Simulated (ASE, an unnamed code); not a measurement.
# How settings change the result for fluorite-type LuH2, an end member of the LuH2–ScH2 series (96 atoms), part 2 of 3

Aim: see how far forces, energy and pressure of fluorite-type LuH2, an end member of the LuH2–ScH2 series (96 atoms) move when the settings change, and what each change costs. A setting counts as converged where the r.m.s. difference of forces stays under 1 % of the r.m.s. force.

unnamed code; Kohn-Sham DFT, PBE, PAW (set soft_2), plane waves.

The cell: 32 Lu and 64 H. Only the Γ point is sampled in the main run, in a cell whose shortest periodic width is 10 Å. The levels lack spin–orbit coupling.

So far. Step 3 (Functional LDA): Forces differ from the reference by 9.1 meV/Å r.m.s., 8.1 % of their size; the pressure by -6.0 GPa. Step 4 (K-mesh 2×2×2): Forces differ from the reference by 59 meV/Å r.m.s., 52 % of their size, far over a tolerance of 1 %; the energy by -66 meV/atom and the pressure by -1.1 GPa. It took 2.9 min and 10 cycles; the reference's time can't be set against it, since the two runs asked for unlike analyses.

## Step 5: Dispersion D3(BJ)

Semilocal functionals miss long-range dispersion, so a term for it is added. Such a term doesn't depend on the density, so the levels stay.

This step: Kohn-Sham DFT, PBE+D3(BJ), PAW (set soft_2), plane waves (unnamed code).

input.yaml reads:

```yaml
crystal:
  lattice:
    - [10.066, 0.0, 0.0]
    - [0.0, 10.066, 0.0]
    - [0.0, 0.0, 10.066]
  atoms:
    [... the 96 atom lines of step 2 ...]
kpoints:
  mp_grid: { grid: [1, 1, 1] }
hamiltonian:
  xc: pbe
  dispersion: d3bj
scf:
  occupations: { method: gaussian, width: 0.05 }
output:
  forces: true
  stress: true
  populations: true
  dos:
    method: { smearing: { sigma: 0.1 } }
    de: 0.1
    projected: { site_lists: { H: [H], Lu: [Lu] } }
  eigenvalues: true
```

On the command line:

```console
$ dft run input.yaml --threads 8 --pin off --max-ram 15872MiB --backend cpu --events-out ev --progress --plain --runs-dir out
```

Numbers of over 12 decimals in the logs are rounded to 6 here.

Output:

```text
[...]
Crystal: 96 atoms, lattice volume = 1019.931 Å³
Basis set: ecut = 420 eV, 19933 PW (Γ), exchange–correlation on 144×144×144 points (8 copies of the dense FFT grid, shifted against one another)
Bands: 528, of which v1, the nominal top of the filled ones, is band 432 counted from 1 (431 counted from 0)
Symmetry: 1 space group operations
[...]
k-points: 1
[...]
SCF iter   1: F=—  HF=-472528.762252 eV  |F-HF|=—  |Δ(HF+E_count)|=         —  Δρ=3.25e-3  dr2=2.53e-1  ethr=1.77e-3  ⟨swp⟩=7.0  Hψ=2293  notcnv=0  defer=7
[...]
SCF iter  10: F=—  HF=-472528.670025 eV  |F-HF|=—  |Δ(HF+E_count)|=   1.31e-7  Δρ=3.90e-6  dr2=1.48e-7  ethr=1.16e-11  ⟨swp⟩=17.0  Hψ=4300  notcnv=0
SCF iter  11: F=-472528.670025 eV  HF=-472528.670025 eV  |F-HF|=2.46e-8  |Δ(HF+E_count)|=   1.49e-7  Δρ=1.40e-6  dr2=2.53e-8  ethr=1.16e-11  ⟨swp⟩=4.0  Hψ=2938  notcnv=0
SCF 1 converged in 11 iterations: F = -472528.670025 eV  dr2 = 2.53e-8
[...]
SCF converged after 11 iterations
Free energy (F): -472528.670025 eV
[...]
Internal energy: -472528.371984 eV  (E = F + TS)
E sigma→0 (E₀):  -472528.521005 eV
Entropy (-TS):   -0.298041 eV (-3.105 meV/atom)
Fermi energy:    13.568120 eV
[...]
Σ components = -472528.670025   (vs F -472528.670025, Δ=0.00e0)
--- Forces (eV/Å), atoms counted from 1 ---
  atom   1  Lu     0.06723839     0.20883761    -0.07915111
  atom   2  H      0.06478092     0.00785656    -0.04288531
  atom   3  H      0.07605845     0.00938154     0.03321686
  atom   4  Lu     0.10126660    -0.07901252     0.18413265
[...]
atom  96  H     -0.02053109     0.01235653    -0.02557082
  max |Σ_I F_I| component: 2.25e-5 eV/Å
--- Stress (GPa, compression-positive) ---
       -2.581403      -0.022623      -0.022739
       -0.022623      -2.581009      -0.004489
       -0.022739      -0.004489      -2.583934
  P = ⅓ Tr σ = -2.5821 GPa (-25.821 kbar)
--- Band table (eV) ---
[...]
--- Löwdin populations: 96 sites ---
  site symbol       q [e]
     0     Lu     24.6175
     1      H      1.1713
     2      H      1.1686
[...]
95      H      1.1694
  spilling = 0.001661 (of n_electrons = 864.000000)
```

Wall time 21 s (8 threads of Arm Neoverse V2, shared host); peak memory 1.7 GiB.

Forces differ from the reference by 0.27 meV/Å r.m.s., 0.24 % of their size; the pressure by -3.0 GPa.

## Step 6: Norm-conserving potentials (1361 eV)

The potentials are swapped, which tests an error that a higher cutoff doesn't remove. Both sets freeze the same number of core electrons. Besides, the cutoff goes from 420 to 1361 eV.

This step: Kohn-Sham DFT, PBE, norm-conserving pseudopotentials, plane waves (unnamed code).

input.yaml: that of step 5 with these lines changed.

```diff
@@ -11,3 +11,3 @@
   xc: pbe
-  dispersion: d3bj
+  pseudopotentials: { kind: nc }
 scf:
```

Output:

```text
[...]
Crystal: 96 atoms, lattice volume = 1019.931 Å³
Basis set: ecut = 1360.569312 eV, 116249 PW (Γ), exchange–correlation on 250×250×250 points (8 copies of the dense FFT grid, shifted against one another)
Bands: 528, of which v1, the nominal top of the filled ones, is band 432 counted from 1 (431 counted from 0)
Symmetry: 1 space group operations
[...]
k-points: 1
[...]
SCF iter   1: F=—  HF=-215729.664573 eV  |F-HF|=—  |Δ(HF+E_count)|=         —  Δρ=8.58e-2  dr2=6.65e1  ethr=3.10e-3  ⟨swp⟩=6.0  Hψ=1729  notcnv=0  defer=21
[...]
SCF iter  10: F=—  HF=-215705.231968 eV  |F-HF|=—  |Δ(HF+E_count)|=   3.59e-6  Δρ=9.54e-6  dr2=6.48e-7  ethr=2.09e-9  ⟨swp⟩=2.0  Hψ=849  notcnv=0  defer=85
SCF iter  11: F=-215705.231968 eV  HF=-215705.231968 eV  |F-HF|=1.30e-8  |Δ(HF+E_count)|=   2.38e-7  Δρ=2.34e-6  dr2=6.12e-8  ethr=1.16e-11  ⟨swp⟩=15.0  Hψ=3354  notcnv=0
SCF 1 converged in 11 iterations: F = -215705.231968 eV  dr2 = 6.12e-8
SCF converged after 11 iterations
Free energy (F): -215705.231968 eV
[...]
Internal energy: -215704.933709 eV  (E = F + TS)
E sigma→0 (E₀):  -215705.082839 eV
Entropy (-TS):   -0.298259 eV (-3.107 meV/atom)
Fermi energy:    14.438540 eV
[...]
Σ components = -215705.231968   (vs F -215705.231968, Δ=0.00e0)
--- Forces (eV/Å), atoms counted from 1 ---
  atom   1  Lu     0.06744656     0.20787769    -0.07881959
  atom   2  H      0.06450897     0.00757203    -0.04253312
  atom   3  H      0.07603272     0.00889638     0.03273128
  atom   4  Lu     0.10040085    -0.07937421     0.18247460
[...]
atom  96  H     -0.02017483     0.01232504    -0.02503389
  max |Σ_I F_I| component: 4.38e-5 eV/Å
--- Stress (GPa, compression-positive) ---
        0.256586      -0.024083      -0.023014
       -0.024083       0.256975      -0.005605
       -0.023014      -0.005605       0.253955
  P = ⅓ Tr σ = 0.2558 GPa (2.558 kbar)
--- Band table (eV) ---
[...]
--- Löwdin populations: 96 sites ---
  site symbol       q [e]
     0     Lu     24.6247
     1      H      1.1678
     2      H      1.1650
[...]
95      H      1.1659
  spilling = 0.001662 (of n_electrons = 864.000000)
```

Run time: 69 s. Hardware: 8 threads; peak memory 6.8 GiB.

Forces differ from the reference by 0.77 meV/Å r.m.s., 0.69 % of their size; the pressure by -0.14 GPa. It took 69 s and 11 cycles; the reference's time can't be set against it, since the two runs asked for unlike analyses.

## Step 7: Functional revPBE

This functional strengthens the gradient correction of exchange, which tends to weaken binding against PBE.

This step: Kohn-Sham DFT, revPBE, PAW (set soft_2), plane waves (unnamed code).

input.yaml: that of step 6 with these lines changed.

```diff
@@ -10,4 +10,3 @@
 hamiltonian:
-  xc: pbe
-  pseudopotentials: { kind: nc }
+  xc: revpbe
 scf:
@@ -17,3 +16,3 @@
   stress: true
-  populations: true
+  populations: intrinsic
   dos:
```

Output:

```text
[...]
Crystal: 96 atoms, lattice volume = 1019.931 Å³
Basis set: ecut = 420 eV, 19933 PW (Γ), exchange–correlation on 144×144×144 points (8 copies of the dense FFT grid, shifted against one another)
Bands: 528, of which v1, the nominal top of the filled ones, is band 432 counted from 1 (431 counted from 0)
Symmetry: 1 space group operations
[...]
k-points: 1
[...]
SCF iter   1: F=—  HF=-472792.108656 eV  |F-HF|=—  |Δ(HF+E_count)|=         —  Δρ=4.57e-3  dr2=3.39e-1  ethr=1.77e-3  ⟨swp⟩=7.0  Hψ=2293  notcnv=0  defer=6
[...]
SCF iter  10: F=—  HF=-472792.000826 eV  |F-HF|=—  |Δ(HF+E_count)|=   7.18e-7  Δρ=5.11e-6  dr2=2.87e-7  ethr=1.14e-10  ⟨swp⟩=4.0  Hψ=1127  notcnv=0  defer=70
SCF iter  11: F=-472792.000826 eV  HF=-472792.000826 eV  |F-HF|=4.03e-8  |Δ(HF+E_count)|=   1.30e-7  Δρ=1.88e-6  dr2=5.17e-8  ethr=1.16e-11  ⟨swp⟩=16.0  Hψ=4147  notcnv=0
SCF 1 converged in 11 iterations: F = -472792.000826 eV  dr2 = 5.17e-8
[...]
SCF converged after 11 iterations
Free energy (F): -472792.000826 eV
[...]
Internal energy: -472791.704625 eV  (E = F + TS)
E sigma→0 (E₀):  -472791.852725 eV
Entropy (-TS):   -0.296201 eV (-3.085 meV/atom)
Fermi energy:    13.665355 eV
[...]
Σ components = -472792.000826   (vs F -472792.000826, Δ=0.00e0)
--- Forces (eV/Å), atoms counted from 1 ---
  atom   1  Lu     0.06750799     0.21091833    -0.07642588
  atom   2  H      0.06493981     0.00926019    -0.04558379
  atom   3  H      0.07665041     0.01120614     0.03260584
  atom   4  Lu     0.10388841    -0.08138699     0.18847870
[...]
atom  96  H     -0.02069642     0.01269876    -0.02408693
  max |Σ_I F_I| component: 3.30e-5 eV/Å
--- Stress (GPa, compression-positive) ---
        2.161861      -0.027965      -0.023994
       -0.027965       2.163127      -0.008453
       -0.023994      -0.008453       2.160079
  P = ⅓ Tr σ = 2.1617 GPa (21.617 kbar)
--- Band table (eV) ---
[...]
--- intrinsic populations: 96 sites ---
  site symbol       q [e]
     0     Lu     24.6387
     1      H      1.1833
     2      H      1.1804
[...]
95      H      1.1814
  spilling = 0.000000 (of n_electrons = 864.000000)
```

Wall time 19 s (8 threads); peak memory 1.7 GiB; 2.4 min of CPU time.

Forces differ from the reference by 2.1 meV/Å r.m.s., 1.9 % of their size; the pressure by +1.8 GPa.

## Step 8: Cutoff 200 eV

A lower cutoff means fewer plane waves; the question is what that does to the forces. It goes from 420 to 200 eV.

This step: Kohn-Sham DFT, PBE, PAW (set soft_2), plane waves (unnamed code).

input.yaml, the sections that differ from step 7:

```yaml
hamiltonian:
  xc: pbe
output:
  forces: true
  stress: true
  populations: true
  dos:
    method: { smearing: { sigma: 0.15 } }
    de: 0.1
    projected: { site_lists: { H: [H], Lu: [Lu] } }
  eigenvalues: true
basis:
  ecutwfc: "200 eV"
# crystal, kpoints, scf: as in step 7
```

Output:

```text
Warning: basis.ecutwfc = 200 eV is below the records' recommended 420 eV, and the density's cutoff is lower with it unless basis.ecutrho_ratio is high enough to keep the records' density cutoff: compare with a run at a higher cutoff
[...]
Crystal: 96 atoms, lattice volume = 1019.931 Å³
Basis set: ecut = 200 eV, 6619 PW (Γ), exchange–correlation on 96×96×96 points (8 copies of the dense FFT grid, shifted against one another)
Bands: 528, of which v1, the nominal top of the filled ones, is band 432 counted from 1 (431 counted from 0)
Symmetry: 1 space group operations
[...]
k-points: 1
[...]
SCF iter   1: F=—  HF=-472363.212750 eV  |F-HF|=—  |Δ(HF+E_count)|=         —  Δρ=4.96e-2  dr2=1.30e1  ethr=1.77e-3  ⟨swp⟩=3.0  Hψ=1464  notcnv=0  defer=11
[...]
SCF iter  10: F=-472260.317731 eV  HF=-472260.317731 eV  |F-HF|=2.44e-9  |Δ(HF+E_count)|=   1.26e-7  Δρ=1.68e-6  dr2=2.86e-8  ethr=1.16e-11  ⟨swp⟩=13.0  Hψ=2119  notcnv=0
SCF 1 converged in 10 iterations: F = -472260.317731 eV  dr2 = 2.86e-8
[...]
SCF converged after 10 iterations
Free energy (F): -472260.317731 eV
[...]
Internal energy: -472260.019024 eV  (E = F + TS)
E sigma→0 (E₀):  -472260.168377 eV
Entropy (-TS):   -0.298707 eV (-3.112 meV/atom)
Fermi energy:    13.430283 eV
[...]
--- Forces (eV/Å), atoms counted from 1 ---
  atom   1  Lu    -0.00107864     0.18946491    -0.10987090
  atom   2  H      0.06975398     0.00636246    -0.04093857
  atom   3  H      0.08250531     0.01030053     0.03484290
  atom   4  Lu     0.11309629    -0.11114447     0.15906796
  atom   5  H     -0.06936411    -0.10263867     0.09630250
  atom   6  H     -0.05614811     0.03689549    -0.04583521
  atom   7  Lu     0.20524572     0.08960356     0.00142420
  atom   8  H      0.08468560    -0.16977447     0.05325924
  atom   9  H      0.00270633    -0.05794232    -0.15191080
  atom  10  Lu    -0.07706884    -0.33787947     0.17509834
  atom  11  H     -0.09715060    -0.03502596     0.07375295
  atom  12  H     -0.00433997    -0.14562816    -0.00064310
  atom  13  Lu    -0.15625346    -0.04314146    -0.24836831
  atom  14  H      0.19735715     0.10911316     0.03351332
[...]
atom  95  H      0.06557409    -0.01107013     0.01593653
  atom  96  H     -0.01991784     0.01225956    -0.03004403
  max |Σ_I F_I| component: 9.02e-5 eV/Å
--- Stress (GPa, compression-positive) ---
        2.372571      -0.009691      -0.004428
       -0.009691       2.362213       0.017228
       -0.004428       0.017228       2.357243
  P = ⅓ Tr σ = 2.3640 GPa (23.640 kbar)
--- Band table (eV) ---
[...]
--- Löwdin populations: 96 sites ---
  site symbol       q [e]
     0     Lu     24.6037
     1      H      1.1679
     2      H      1.1650
[...]
95      H      1.1659
  spilling = 0.002427 (of n_electrons = 864.000000)
```

The job ended after 6.4 s (8 threads; peak memory 0.87 GiB).

The program notes that the cutoff lies under the one recommended for these potentials.

Forces differ from the reference by 21 meV/Å r.m.s., 19 % of their size, far over a tolerance of 1 %; the energy by +2606 meV/atom and the pressure by +2.0 GPa. The setting is coarser than the default on purpose.

## Step 9: Support functions medium

With localised support functions most steps grow linearly with size, though the diagonalisation grows faster unless the density matrix is cut; this run measures error and cost at this size.

This step: Kohn-Sham DFT, PBE, PAW (set soft_2), localised support functions (medium) (unnamed code).

input.yaml, the sections that differ from step 8:

```yaml
scf:
  occupations: { method: gaussian, width: 0.05 }
  eigensolver: { kind: { support_functions: { accuracy: medium } } }
  max_iter: 150
output:
  forces: true
  stress: true
  populations: true
  dos:
    method: { smearing: { sigma: 0.15 } }
    de: 0.1
    projected: { site_lists: { H: [H], Lu: [Lu] } }
# crystal, kpoints, hamiltonian: as in step 8
# basis: removed
```

Output:

```text
Warning: scf.eigensolver.kind.support_functions: disabling space-group detection — the functions' gradient is summed over unrotated k-points, so no spatial operation reduces the k-mesh or symmetrises the density; time reversal is kept, so that k and −k are solved as one point where they differ and the mesh holds both, and exact exchange and, on two spinor components, a DFT+U term hold to it where the run has them: [...]
settings of this run that can trade accuracy for cost: scf.eigensolver.kind.support_functions [...]
[...]
Crystal: 96 atoms, lattice volume = 1019.931 Å³
Basis set: ecut = 420 eV, 19933 PW (Γ), exchange–correlation on 144×144×144 points (8 copies of the dense FFT grid, shifted against one another)
Bands: 519, of which v1, the nominal top of the filled ones, is band 432 counted from 1 (431 counted from 0)
Symmetry: 1 space group operations
k-points: 1
[...]
SCF iter   1: F=—  HF=-472448.916603 eV  |F-HF|=—  |Δ(HF+E_count)|=         —  Δρ=7.93e-2  dr2=5.81e1  ethr=1.00e-1
[...]
SCF iter  25: F=—  HF=-472510.666347 eV  |F-HF|=—  |Δ(HF+E_count)|=   8.67e-4  Δρ=1.71e-5  dr2=2.50e-6  ethr=3.20e-10  κ⁻¹=5.0e-6(r=7)
SCF iter  26: F=-472510.667151 eV  HF=-472510.667152 eV  |F-HF|=1.12e-6  |Δ(HF+E_count)|=   8.05e-4  Δρ=1.45e-5  dr2=1.45e-6  ethr=2.89e-10
SCF 1 converged in 26 iterations: F = -472510.700372 eV  dr2 = 1.45e-6
[...]
output.dos: on the support functions the solved levels are converged up to 2.404 eV from the Fermi level, so that the curves end at 1.602 eV, below the run's highest bands: a larger scf.n_extra_bands or scf.max_iter (beside forces or a stress its default or more) can extend them
SCF converged after 26 iterations
Stability not checked: this state was not tested for a lower state beside it, because the mixer in use, unlike msr1, does not test its closes by its own steps (another_mixer; see scf.mixing.algorithm and scf.lower_state_search)
Free energy (F): -472510.700372 eV
[...]
Internal energy: -472510.402439 eV  (E = F + TS)
E sigma→0 (E₀):  -472510.551405 eV
Entropy (-TS):   -0.297933 eV (-3.103 meV/atom)
Fermi energy:    13.567808 eV
[...]
Σ components = -472510.700372   (vs F -472510.700372, Δ=0.00e0)
--- Forces (eV/Å), atoms counted from 1 ---
  atom   1  Lu     0.06854963     0.20795879    -0.07753352
  atom   2  H      0.06451138     0.00741531    -0.04301465
  atom   3  H      0.07599038     0.00882523     0.03313314
  atom   4  Lu     0.10169524    -0.07897335     0.18406961
[...]
atom  96  H     -0.02041817     0.01223538    -0.02494531
  max |Σ_I F_I| component: 4.54e-3 eV/Å
--- Stress (GPa, compression-positive) ---
        0.377700      -0.022705      -0.021466
       -0.022706       0.378241      -0.004000
       -0.021466      -0.004000       0.375319
  P = ⅓ Tr σ = 0.3771 GPa (3.771 kbar)
--- Band table (eV) ---
[...]
guard bands above this table: 47 of the run's 519 bands (output.publish_guard_bands: true publishes all)
--- Löwdin populations: 96 sites ---
  site symbol       q [e]
     0     Lu     24.6172
     1      H      1.1714
     2      H      1.1687
[...]
95      H      1.1695
  spilling = 0.001664 (of n_electrons = 864.000000)
[...]
```

Elapsed: 2.5 min, on 8 threads; peak memory 2.5 GiB; 19 min of CPU time.

The program notes that the band table was not solved further than the SCF left it and it switched symmetry off.

Keys that differ from the reference: support_functions.accuracy = "medium" and scf.max_iter = 150.

Forces differ from the reference by 0.75 meV/Å r.m.s., 0.67 % of their size, within a tolerance of 1 %; the energy by -1.8 meV/atom and the pressure by -0.02 GPa. It took 2.5 min and 26 cycles; the reference's time can't be set against it, since the two runs asked for unlike analyses.

## Step 10: Cutoff 600 eV

A higher cutoff tests whether the basis of the reference is converged. It goes from 420 to 600 eV.

This step: Kohn-Sham DFT, PBE, PAW (set soft_2), plane waves (unnamed code).

input.yaml, the sections that differ from step 9:

```yaml
scf:
  occupations: { method: gaussian, width: 0.05 }
output:
  forces: true
  stress: true
  populations: intrinsic
  dos:
    method: { smearing: { sigma: 0.1 } }
    de: 0.1
    projected: { site_lists: { H: [H], Lu: [Lu] } }
  eigenvalues: true
basis:
  ecutwfc: "600 eV"
# crystal, kpoints, hamiltonian: as in step 9
```

Output:

```text
[...]
Crystal: 96 atoms, lattice volume = 1019.931 Å³
Basis set: ecut = 600 eV, 34049 PW (Γ), exchange–correlation on 162×162×162 points (8 copies of the dense FFT grid, shifted against one another)
Bands: 528, of which v1, the nominal top of the filled ones, is band 432 counted from 1 (431 counted from 0)
Symmetry: 1 space group operations
[...]
k-points: 1
[...]
SCF iter   1: F=—  HF=-472510.697124 eV  |F-HF|=—  |Δ(HF+E_count)|=         —  Δρ=3.33e-3  dr2=2.54e-1  ethr=1.77e-3  ⟨swp⟩=6.0  Hψ=1948  notcnv=0  defer=13
[...]
SCF iter  11: F=—  HF=-472510.677226 eV  |F-HF|=—  |Δ(HF+E_count)|=   1.67e-8  Δρ=1.67e-6  dr2=3.20e-8  ethr=6.50e-12  ⟨swp⟩=5.0  Hψ=2025  notcnv=0
SCF iter  12: F=-472510.677226 eV  HF=-472510.677226 eV  |F-HF|=2.04e-8  |Δ(HF+E_count)|=   2.16e-8  Δρ=7.55e-7  dr2=7.99e-9  ethr=3.71e-12  ⟨swp⟩=4.0  Hψ=1830  notcnv=0
SCF 1 converged in 12 iterations: F = -472510.677226 eV  dr2 = 7.99e-9
[...]
SCF converged after 12 iterations
Free energy (F): -472510.677226 eV
[...]
Internal energy: -472510.379182 eV  (E = F + TS)
E sigma→0 (E₀):  -472510.528204 eV
Entropy (-TS):   -0.298043 eV (-3.105 meV/atom)
Fermi energy:    13.567713 eV
[...]
Σ components = -472510.677226   (vs F -472510.677226, Δ=0.00e0)
--- Forces (eV/Å), atoms counted from 1 ---
  atom   1  Lu     0.06721316     0.20838717    -0.07825674
  atom   2  H      0.06465981     0.00762436    -0.04290952
  atom   3  H      0.07598906     0.00899218     0.03320975
  atom   4  Lu     0.10112696    -0.07962672     0.18324665
[...]
atom  96  H     -0.02029429     0.01237798    -0.02494870
  max |Σ_I F_I| component: 7.63e-6 eV/Å
--- Stress (GPa, compression-positive) ---
        0.375365      -0.023633      -0.023005
       -0.023633       0.375786      -0.005263
       -0.023005      -0.005263       0.372849
  P = ⅓ Tr σ = 0.3747 GPa (3.747 kbar)
--- Band table (eV) ---
[...]
--- intrinsic populations: 96 sites ---
  site symbol       q [e]
     0     Lu     24.6510
     1      H      1.1770
     2      H      1.1742
[...]
95      H      1.1751
  spilling = 0.000000 (of n_electrons = 864.000000)
```

Run time: 30 s. Hardware: 8 threads; peak memory 2.6 GiB; 3.8 min of CPU time.

Forces differ from the reference by 0.45 meV/Å r.m.s., 0.40 % of their size, within a tolerance of 1 %; the energy by -1.6 meV/atom and the pressure by -0.022 GPa.

(Continued in part 3 of 3.)

[Logs are printed without paths, hosts, clocks, repeated set-up lines and the standing remarks that a program may print on its own settings, such as how far it seeks lower states.]

[Hosts, paths, dates, database ids (printed as entryN), source tags and the programs' standing remarks are cut or masked in the printed files.]
